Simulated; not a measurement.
## Bands by layer and vacuum level of monolayer T-GeI2, strain -2 %

Aim: the bands that angle-resolved photoemission would see on monolayer T-GeI2, strain -2 %, and the vacuum level. Spin–orbit coupling is left out of the bands unless a step names it.

Calculated with an electronic-structure code; DFT, PBEsol, plane-wave PAW, scalar-relativistic; PAW set soft_1.

### Step 1. Set-up

The cell holds 3 atoms: 2 I and 1 Ge. Cell: a = 4.047 Å, b = 4.047 Å, c = 18.395 Å, α = 90.0°, β = 90.0°, γ = 120.0°. It derives from GeI2. How the cell was made: sheets cut from a layered crystal; 1 sheet; biaxial strain (%): -2. Regions: L1, 1 atom (1 I); L2, 1 atom (1 Ge); L3, 1 atom (1 I). Vacuum lies along c.

### Step 2. Relaxing the atoms

Levels and vacuum steps follow bond lengths, so the atoms are relaxed first. A dispersion term is on.

Input file input.yaml:

```yaml
crystal:
  lattice:
    - [4.0474, 0.0, 0.0]
    - [-2.0237, 3.5051512196, 0.0]
    - [0.0, 0.0, 18.395]
  atoms:
    - { symbol: I, position: [0.333333333, 0.666666667, 0.592280511] }
    - { symbol: Ge, position: [0.0, 0.0, 0.5] }
    - { symbol: I, position: [0.666666667, 0.333333333, 0.407719489] }
kpoints:
  mp_grid: { grid: [6, 6, 1] }
scf:
  occupations: { method: fermi_dirac, width: 0.02 }
  n_extra_bands: 8
hamiltonian:
  xc: pbesol
  pseudopotentials: { kind: paw, paw: { folder: soft_1 }, xc_functional: pbe }
  dispersion: d3bj
output:
  forces: true
  write_potential: true
  volumetric_format: []
relax:
  f_tol: 0.03
  max_steps: 45
```

The run is started by

```bash
dft run input.yaml --threads 4 --pin off --max-ram 11264MiB --backend cpu --events-out ev --progress --plain --runs-dir out
```

Numbers of over 12 decimals in the logs are rounded to 6 here.

What it wrote:

```text
scf.n_extra_bands = 8 over 24 filled bands (N_el = 48.0): the run solves 32 bands
Engine: dft, aarch64-unknown-linux-gnu
Pseudopotentials: kind: paw
Pseudopotential: I, paw, valence charge 17, recommended cutoff 420 eV (normal), soft_1/I.paw
Pseudopotential: Ge, paw, valence charge 14, recommended cutoff 420 eV (normal), soft_1/Ge.paw
Functional definition: PBEsol
  exchange = pbesol_x
  correlation = pbesol_c
Crystal: 3 atoms, lattice volume = 260.965 Å³
Basis set: ecut = 420 eV, 5137 PW (Γ), exchange–correlation on 60×60×250 points (8 copies of the dense FFT grid, shifted against one another)
Bands: 32, of which v1, the nominal top of the filled ones, is band 24 counted from 1 (23 counted from 0)
Symmetry: 12 space group operations
Space group: P-3m1 (ITA 164), of the structure as read, at distance tolerance 6.4e-5 Å
k-points: 7 of 36
Non-local potential: I, projectors of the file, l = 0: 2, l = 1: 2, l = 2: 2, l = 3: 1
Non-local potential: Ge, projectors of the file, l = 0: 2, l = 1: 2, l = 2: 3, l = 3: 1
PAW form: soft (Blöchl's): semilocal exchange-correlation on the pseudo side does not see the compensation charge
PAW frozen core: I, regenerated for the run's functional, and the local potential with it (the file was generated under x = pbe(κ = 0.804, μ = 0.219515), c = pbe(β = 0.066725))
PAW frozen core: Ge, regenerated for the run's functional, and the local potential with it (the file was generated under x = pbe(κ = 0.804, μ = 0.219515), c = pbe(β = 0.066725))
PAW one-centre angular grid: I, 590 points (default); XC on 64 Gauss nodes
PAW one-centre angular grid: Ge, 590 points (default); XC on 64 Gauss nodes
Initial density: superposition of atomic densities (neutral atoms: chi_scale 0, normalization atom)
Initial wavefunctions: pseudopotential atomic-orbital guess
Functional: x = pbesol(κ = 0.804, μ = 0.123457), c = pbesol(β = 0.046)
iter 1 solved again at ethr=2.71e-4 eV; its pass at ethr=3.10e-3 eV (dr2=1.30e-1 eV) is discarded
SCF iter   1: F=—  HF=-19119.776878 eV  |F-HF|=—  |Δ(HF+E_count)|=         —  Δρ=6.59e-3  dr2=1.27e-1  ethr=2.71e-4  ⟨swp⟩=2.6  Hψ=1574  notcnv=0
preconditioner: auto → Resta (q_TF=auto, 2.057 Å⁻¹)  ε∞=1.8  [insulator: Δε(μ)=2.036 eV  Ē_g=10.744 eV  σ=0.020 eV  W_gap=1.00  n_scr=42 (ndim 8)  ℏωp=9.8 eV  f_vac=0.620  D(μ)=0.00/eV (n_scr^D=0)  ε∞_Penn≈1.8  vacuum switching on, ρ_ref=8.4e-3 e/Å³]
SCF iter   2: F=—  HF=-19119.756955 eV  |F-HF|=—  |Δ(HF+E_count)|=   1.99e-2  Δρ=3.30e-3  dr2=2.45e-2  ethr=2.65e-4  ⟨swp⟩=3.9  Hψ=346  notcnv=0
SCF iter   3: F=—  HF=-19119.756288 eV  |F-HF|=—  |Δ(HF+E_count)|=   6.67e-4  Δρ=6.49e-4  dr2=1.88e-3  ethr=5.09e-5  ⟨swp⟩=4.3  Hψ=406  notcnv=0  defer=4
SCF iter   4: F=—  HF=-19119.756068 eV  |F-HF|=—  |Δ(HF+E_count)|=   2.20e-4  Δρ=3.07e-4  dr2=3.70e-4  ethr=3.91e-6  ⟨swp⟩=2.6  Hψ=380  notcnv=0  defer=4
SCF iter   5: F=-19119.756054 eV  HF=-19119.756049 eV  |F-HF|=5.59e-6  |Δ(HF+E_count)|=   1.90e-5  Δρ=9.30e-5  dr2=1.73e-5  ethr=4.69e-8  ⟨swp⟩=11.0  Hψ=1776  notcnv=0
SCF 1 converged in 5 iterations: F = -19119.756054 eV  dr2 = 1.73e-5
  greatest PAW one-centre occupation: 0.999 electrons in one spin orbital (limit 2), on the I atom at site 2 (counted from 0), in its partial waves of l = 2
relax step   1: F+E_penalty+E_count = -19119.75605429 eV  Δ(F+E_penalty+E_count) = +0.000e0 eV  max|allowed force component| = 4.732e-1 eV/Å  Δτ_max = 0.0000 Å  (5 SCF iters, dr2 threshold 2.25e-5 eV, accepted)
Initial density: handed on by an earlier stage of this run
Initial wavefunctions: those handed on with the density
iter 1 solved again at ethr=1.73e-4 eV; its pass at ethr=3.10e-3 eV (dr2=8.28e-2 eV) is discarded
SCF iter   1: F=—  HF=-19119.793866 eV  |F-HF|=—  |Δ(HF+E_count)|=         —  Δρ=2.89e-3  dr2=5.95e-2  ethr=1.73e-4  ⟨swp⟩=1.9  Hψ=1010  notcnv=0  defer=21
preconditioner: auto → Resta (q_TF=auto, 2.057 Å⁻¹)  ε∞=1.9  [insulator: Δε(μ)=2.406 eV  Ē_g=10.377 eV  σ=0.020 eV  W_gap=1.00  n_scr=42 (ndim 8)  ℏωp=9.8 eV  f_vac=0.607  D(μ)=0.00/eV (n_scr^D=0)  ε∞_Penn≈1.9  vacuum switching on, ρ_ref=7.8e-3 e/Å³]
SCF iter   2: F=—  HF=-19119.782829 eV  |F-HF|=—  |Δ(HF+E_count)|=   1.10e-2  Δρ=1.27e-3  dr2=1.04e-2  ethr=1.24e-4  ⟨swp⟩=3.4  Hψ=320  notcnv=0  defer=21
SCF iter   3: F=—  HF=-19119.780784 eV  |F-HF|=—  |Δ(HF+E_count)|=   2.04e-3  Δρ=7.39e-4  dr2=1.18e-3  ethr=2.17e-5  ⟨swp⟩=3.0  Hψ=352  notcnv=0  defer=21
SCF iter   4: F=—  HF=-19119.780584 eV  |F-HF|=—  |Δ(HF+E_count)|=   1.99e-4  Δρ=1.43e-4  dr2=4.25e-5  ethr=2.46e-6  ⟨swp⟩=2.0  Hψ=252  notcnv=0  defer=21
SCF iter   5: F=-19119.780590 eV  HF=-19119.780589 eV  |F-HF|=7.75e-7  |Δ(HF+E_count)|=   4.41e-6  Δρ=2.46e-5  dr2=1.58e-6  ethr=2.92e-8  ⟨swp⟩=12.0  Hψ=1887  notcnv=0
SCF 2 converged in 5 iterations: F = -19119.780590 eV  dr2 = 1.58e-6
relax step   2: F+E_penalty+E_count = -19119.78058956 eV  Δ(F+E_penalty+E_count) = -2.454e-2 eV  max|allowed force component| = 2.875e-1 eV/Å  Δτ_max = 0.1539 Å  (5 SCF iters, dr2 threshold 1.40e-5 eV, accepted)
SCF iter   1: F=—  HF=-19119.800316 eV  |F-HF|=—  |Δ(HF+E_count)|=         —  Δρ=1.12e-3  dr2=8.80e-3  ethr=1.62e-4  ⟨swp⟩=6.1  Hψ=634  notcnv=0  defer=19
preconditioner: auto → Resta (q_TF=auto, 2.057 Å⁻¹)  ε∞=1.9  [insulator: Δε(μ)=2.216 eV  Ē_g=10.447 eV  σ=0.020 eV  W_gap=1.00  n_scr=42 (ndim 8)  ℏωp=9.8 eV  f_vac=0.615  D(μ)=0.00/eV (n_scr^D=0)  ε∞_Penn≈1.9  vacuum switching on, ρ_ref=7.9e-3 e/Å³]
SCF iter   2: F=—  HF=-19119.798778 eV  |F-HF|=—  |Δ(HF+E_count)|=   1.54e-3  Δρ=4.41e-4  dr2=1.31e-3  ethr=1.83e-5  ⟨swp⟩=3.0  Hψ=376  notcnv=0  defer=21
SCF iter   3: F=—  HF=-19119.798493 eV  |F-HF|=—  |Δ(HF+E_count)|=   2.86e-4  Δρ=2.64e-4  dr2=1.34e-4  ethr=2.73e-6  ⟨swp⟩=2.1  Hψ=265  notcnv=0  defer=21
SCF iter   4: F=—  HF=-19119.798469 eV  |F-HF|=—  |Δ(HF+E_count)|=   2.41e-5  Δρ=5.03e-5  dr2=5.83e-6  ethr=2.79e-7  ⟨swp⟩=2.0  Hψ=252  notcnv=0  defer=21
SCF iter   5: F=-19119.798469 eV  HF=-19119.798469 eV  |F-HF|=1.37e-7  |Δ(HF+E_count)|=   4.64e-8  Δρ=9.23e-6  dr2=2.30e-7  ethr=1.08e-8  ⟨swp⟩=11.3  Hψ=1591  notcnv=0
SCF 3 converged in 5 iterations: F = -19119.798469 eV  dr2 = 2.30e-7
relax step   3: F+E_penalty+E_count = -19119.79846870 eV  Δ(F+E_penalty+E_count) = -1.788e-2 eV  max|allowed force component| = 3.008e-2 eV/Å  Δτ_max = 0.0557 Å  (5 SCF iters, dr2 threshold 5.17e-6 eV, accepted)
SCF iter   1: F=—  HF=-19119.798694 eV  |F-HF|=—  |Δ(HF+E_count)|=         —  Δρ=1.17e-4  dr2=8.93e-5  ethr=2.03e-6  ⟨swp⟩=4.3  Hψ=490  notcnv=0  defer=21
preconditioner: auto → Resta (q_TF=auto, 2.057 Å⁻¹)  ε∞=1.9  [insulator: Δε(μ)=2.220 eV  Ē_g=10.461 eV  σ=0.020 eV  W_gap=1.00  n_scr=42 (ndim 8)  ℏωp=9.8 eV  f_vac=0.615  D(μ)=0.00/eV (n_scr^D=0)  ε∞_Penn≈1.9  vacuum switching on, ρ_ref=7.9e-3 e/Å³]
SCF iter   2: F=—  HF=-19119.798659 eV  |F-HF|=—  |Δ(HF+E_count)|=   3.52e-5  Δρ=4.76e-5  dr2=1.32e-5  ethr=1.86e-7  ⟨swp⟩=2.0  Hψ=311  notcnv=0  defer=21
SCF iter   3: F=—  HF=-19119.798657 eV  |F-HF|=—  |Δ(HF+E_count)|=   2.43e-6  Δρ=2.87e-5  dr2=1.78e-6  ethr=2.75e-8  ⟨swp⟩=2.1  Hψ=250  notcnv=0  defer=21
SCF iter   4: F=—  HF=-19119.798656 eV  |F-HF|=—  |Δ(HF+E_count)|=   1.63e-7  Δρ=6.46e-6  dr2=1.10e-7  ethr=3.70e-9  ⟨swp⟩=2.1  Hψ=254  notcnv=0  defer=21
SCF iter   5: F=-19119.798656 eV  HF=-19119.798656 eV  |F-HF|=5.11e-9  |Δ(HF+E_count)|=   1.88e-8  Δρ=1.04e-6  dr2=3.59e-9  ethr=2.08e-10  ⟨swp⟩=9.4  Hψ=1314  notcnv=0
SCF 4 converged in 5 iterations: F = -19119.798656 eV  dr2 = 3.59e-9
relax step   4: F+E_penalty+E_count = -19119.79865638 eV  Δ(F+E_penalty+E_count) = -1.877e-4 eV  max|allowed force component| = 1.902e-3 eV/Å  Δτ_max = 0.0059 Å  (5 SCF iters, accepted)
NSCF: frozen V_eff on 7 k-points
the band table was solved once a step of the walk had ended and its energy, with any forces and stress, was formed, with the checks that follow a solve (1551 applications of the Hamiltonian). They found nothing against the state; the energy, forces and stress were not computed again (output.eigenvalues in the input reference)
WARN: The output density's exchange-correlation potential varies sharply where the density is thin. Do not read a vacuum level from v_tot or v_xc, or from such a field of the output density. On a cell that repeats whose density bears no net charge and no dipole along the vacuum's axis use v_es (v_loc + v_h of the components); under efield.dipole_correction with no amplitude use v_es + v_field, which holds any externa [...]
SCF converged after 5 iterations
Free energy (F): -19119.798656 eV
Harris-Foulkes:  -19119.798656 eV  (|F-HF|=5.11e-9)
Internal energy: -19119.798656 eV  (E = F + TS)
E sigma→0 (E₀):  -19119.798656 eV
Fermi energy:    0.292289 eV
--- Per-component energies (eV) ---
  E_band       = -1263.908445
  E_kinetic    = 410.451085
  E_local      = -28365.720396  (includes V_loc(G=0)·N_el)
  E_nonlocal   = 446.507226
  E_hartree    = 13731.688139
  E_xc         = -286.559598
  E_vxc        = -287.838147  (∫ρ·V_xc dr)
  E_paw        = -11369.488419  (= ΣΔE_a)
  E_vpaw       = -930.682721  (= ΣTr[D̂ρ^β])
  E_aug_tail   = -0.004932  (compensation charges beyond the density's cutoff)
  E_ewald      = 6312.192727
  E_disp       = -0.606697  (pairwise vdW)
  E_core_change = 1.742210  (= ΣΔE_core)
  E_smearing   = -0.000000  (= −TS)
  E_closure    = 0.000000  (closes the sum)
  Σ components = -19119.798656   (vs F -19119.798656, Δ=0.00e0)
--- Forces (eV/Å), atoms counted from 1 ---
  atom   1  I      0.00000000    -0.00000000    -0.00190171
  atom   2  Ge     0.00000000     0.00000000     0.00000000
  atom   3  I      0.00000000     0.00000000     0.00190171
  max |Σ_I F_I| component: 1.31e-31 eV/Å
--- Band table (eV; the first three rows and the last of 7) ---
  k-point 0: bands = [... 20 lower, -1.9720, -1.7222, -1.7222, -1.3374, 1.3853, 1.8737, 1.8737, 4.0773, ... 4 higher]
  k-point 1: bands = [... 20 lower, -2.6753, -2.5054, -1.7177, -0.8366, 1.6570, 2.2009, 2.5101, 4.4607, ... 4 higher]
  k-point 2: bands = [... 20 lower, -3.1257, -2.6849, -1.9791, -1.6744, 1.9654, 2.5460, 2.6121, 4.0950, ... 4 higher]
  k-point 6: bands = [... 20 lower, -4.5414, -2.7537, -2.7537, -1.4776, 2.4292, 2.4292, 3.1252, 6.3838, ... 4 higher]
--- Relaxed structure (4 steps of the walk, 4 accepted, 0 SCFs on fresh bases) ---
  F+E_penalty+E_count = -19119.79865638 eV   max|allowed force component| = 1.902e-3 eV/Å
  atoms:
    - { symbol: I, position: [0.333333, 0.666667, 0.597299] }
    - { symbol: Ge, position: [0, 0, 0.5] }
    - { symbol: I, position: [0.666667, 0.333333, 0.402701] }
```

Elapsed: 2.8 s, on 4 threads of Arm Neoverse V2, shared host; peak memory 0.55 GiB.

The steps of the relaxation:

| step | energy less that of the first step (eV) | largest force component (eV/Å) |
| --- | --- | --- |
| 1 | 0.0000 | 0.4732 |
| 2 | -0.0245 | 0.2875 |
| 3 | -0.0424 | 0.0301 |
| 4 | -0.0426 | 0.0019 |

The run keeps the 12 symmetry operations that it works with, so distortions that break them were not tested.

The atoms that moved most (Å):

| atom | dx | dy | dz | length |
| --- | --- | --- | --- | --- |
| I1 | 0.000 | 0.000 | 0.092 | 0.092 |
| I3 | 0.000 | 0.000 | -0.092 | 0.092 |

The relaxed structure:

```xyz
3
Lattice="4.0474 0.0000 0.0000 -2.0237 3.5052 0.0000 0.0000 0.0000 18.3950" Properties=species:S:1:pos:R:3
I     0.0000    2.3368   10.9873
Ge    0.0000    0.0000    9.1975
I     2.0237    1.1684    7.4077
```

This step gave:

| Item | Value |
| --- | --- |
| free energy | -19119.7987 eV |
| Fermi energy | 0.2923 eV |
| symmetry operations | 12 |
| gap on the k-mesh | 2.222 eV |
| ionisation potential, upper face | 5.487 eV |
| upper vacuum level less the lowest empty level (Kohn–Sham affinity) | 3.265 eV |
| ionisation potential, lower face | 5.487 eV |

The relaxation ends 14 meV an atom lower, with a largest force component of 0.0019 eV/Å.

### Step 3. Bands by layer

The main run: bands along the zone's path, the projected DOS and the planar potential.

Input file input.yaml:

```yaml
crystal:
  lattice:
    - [4.0474000002, 0.0, 0.0]
    - [-2.0237000001, 3.5051512194, 0.0]
    - [0.0, 0.0, 18.395]
  atoms:
    - { symbol: I, position: [0.3333333333, 0.6666666667, 0.5972990666] }
    - { symbol: Ge, position: [0.0, 0.0, 0.5] }
    - { symbol: I, position: [0.6666666667, 0.3333333333, 0.4027009334] }
kpoints:
  mp_grid: { grid: [6, 6, 1] }
scf:
  occupations: { method: fermi_dirac, width: 0.02 }
  n_extra_bands: 8
hamiltonian:
  xc: pbesol
  pseudopotentials: { kind: paw, paw: { folder: soft_1 }, xc_functional: pbe }
output:
  forces: true
  write_potential: true
  volumetric_format: []
  dos:
    projected: true
    de: 0.05
    e_range: [-30, 12]
    method: { smearing: { sigma: 0.12, scheme: gaussian } }
  eigenstates:
    kpoints:
      - [0.33333333, 0.33333333, 0.0]
      - [0.31666667, 0.31666667, 0.0]
      - [0.3, 0.3, 0.0]
      - [0.28333333, 0.28333333, 0.0]
      - [0.26666667, 0.26666667, 0.0]
      - [0.25, 0.25, 0.0]
      # [... 40 more points ...]
      - [0.36666667, 0.26666667, 0.0]
      - [0.35, 0.3, 0.0]
    e_range: [-8.0, 6.0]
    unfold:
      supercell_matrix: [[1, 0, 0], [0, 1, 0], [0, 0, 1]]
      layers:
        axis: 3
        edges: [0.18525, 0.427026, 0.467382, 0.532618, 0.572974, 0.814749]
```

What it wrote:

```text
[...]
Crystal: 3 atoms, lattice volume = 260.965 Å³
Basis set: ecut = 420 eV, 5137 PW (Γ), exchange–correlation on 60×60×250 points (8 copies of the dense FFT grid, shifted against one another)
Bands: 32, of which v1, the nominal top of the filled ones, is band 24 counted from 1 (23 counted from 0)
Symmetry: 12 space group operations
[...]
k-points: 7 of 36
[...]
SCF iter   7: F=-19119.191959 eV  HF=-19119.191959 eV  |F-HF|=7.55e-8  |Δ(HF+E_count)|=   1.29e-7  Δρ=6.12e-6  dr2=8.96e-8  ethr=2.08e-10  ⟨swp⟩=19.0  Hψ=2335  notcnv=0
SCF 1 converged in 7 iterations: F = -19119.191959 eV  dr2 = 8.96e-8
[...]
NSCF: frozen V_eff on 48 k-points
[...]
SCF converged after 7 iterations
Free energy (F): -19119.191959 eV
[...]
Internal energy: -19119.191959 eV  (E = F + TS)
E sigma→0 (E₀):  -19119.191959 eV
Fermi energy:    0.291913 eV
[...]
--- Forces (eV/Å), atoms counted from 1 ---
  atom   1  I      0.00000000     0.00000000     0.05032167
  atom   2  Ge     0.00000000     0.00000000     0.00000000
  atom   3  I     -0.00000000    -0.00000000    -0.05032167
  max |Σ_I F_I| component: 1.85e-17 eV/Å
--- Band table (eV; the first three rows and the last of 7) ---
  k-point 0: bands = [... 20 lower, -1.9724, -1.7226, -1.7226, -1.3377, 1.3849, 1.8733, 1.8733, 4.0774, ... 4 higher]
  k-point 1: bands = [... 20 lower, -2.6757, -2.5057, -1.7181, -0.8369, 1.6567, 2.2005, 2.5098, 4.4607, ... 4 higher]
  k-point 2: bands = [... 20 lower, -3.1260, -2.6853, -1.9795, -1.6748, 1.9650, 2.5456, 2.6117, 4.0946, ... 4 higher]
  k-point 6: bands = [... 20 lower, -4.5417, -2.7540, -2.7540, -1.4780, 2.4288, 2.4288, 3.1248, 6.3833, ... 4 higher]
```

Elapsed: 4.6 s, on 4 threads; peak memory 0.61 GiB; 17 s of CPU time.

The column dr2 measures how far the density is from self-consistency, as an energy; F and HF (Harris–Foulkes) agree once it is small.

Numbers from this step:

| Item | Value |
| --- | --- |
| free energy | -19119.1920 eV |
| Fermi energy | 0.2919 eV |
| zero of energy | valence-band maximum |
| share of occupied states in no projected shell | 0.0039 of the occupied states in the window |
| ionisation potential, upper face | 5.435 eV |
| ionisation potential, lower face | 5.435 eV |
| gap on the path | 2.170 eV |

A(k,E), total over k along the path and E. Zero: valence-band maximum.

Ten even steps from '_' (0.01 eV⁻¹) to '@' (4.81 eV⁻¹), each cell a mean:
```
----======--::::..______________..::::..............::------
++==--::::--====----..______..::======++++++++++**####++++++
..::::--------==++++**++++++**++------------------::..::....
________________..::--======----::....________..____________
________________________..__________________________________
____________________________________________________________
____________________________________________________________
__________________..________________________________________
______....::::::::::--::..::--::::::..______________________
::::::::....______....--++==::....::--::..________..::::::::
..__________....--++**%%@@%%++--::----==++======--::..____..
..::::::----==++--::====::==++++--::..::::----------::......
++==--::----------**++::::::====++++++==------------==++++++
__....::----::::++==::......::------::::----------....______
____::--::..--++::______________::::::----------==++--..____
----------====..__________________..::..............--====--
**++==----..________________________..::::__________..::++**
__....__________________________________..::::::::::::::..__
____________________________________________________________
____________________________________________________________
____________________________________________________________
____________________________________________________________
```
Columns: k along the path (Å⁻¹) from 0 to 2.45; rows upwards: E (eV) from -6.57 to 4.00.

[end of part 1 of 2]

[Logs are printed without paths, hosts, clocks, repeated set-up lines and the standing remarks that a program may print on its own settings, such as how far it seeks lower states.]

[Hosts, paths, dates, database ids (printed as entryN), source tags and the programs' standing remarks are cut or masked in the printed files.]

[Maps of the electrostatic potential energy from the program leave out the sawtooth potential of an applied field or a dipole correction, so their vacuum need not be flat; work functions include it.]
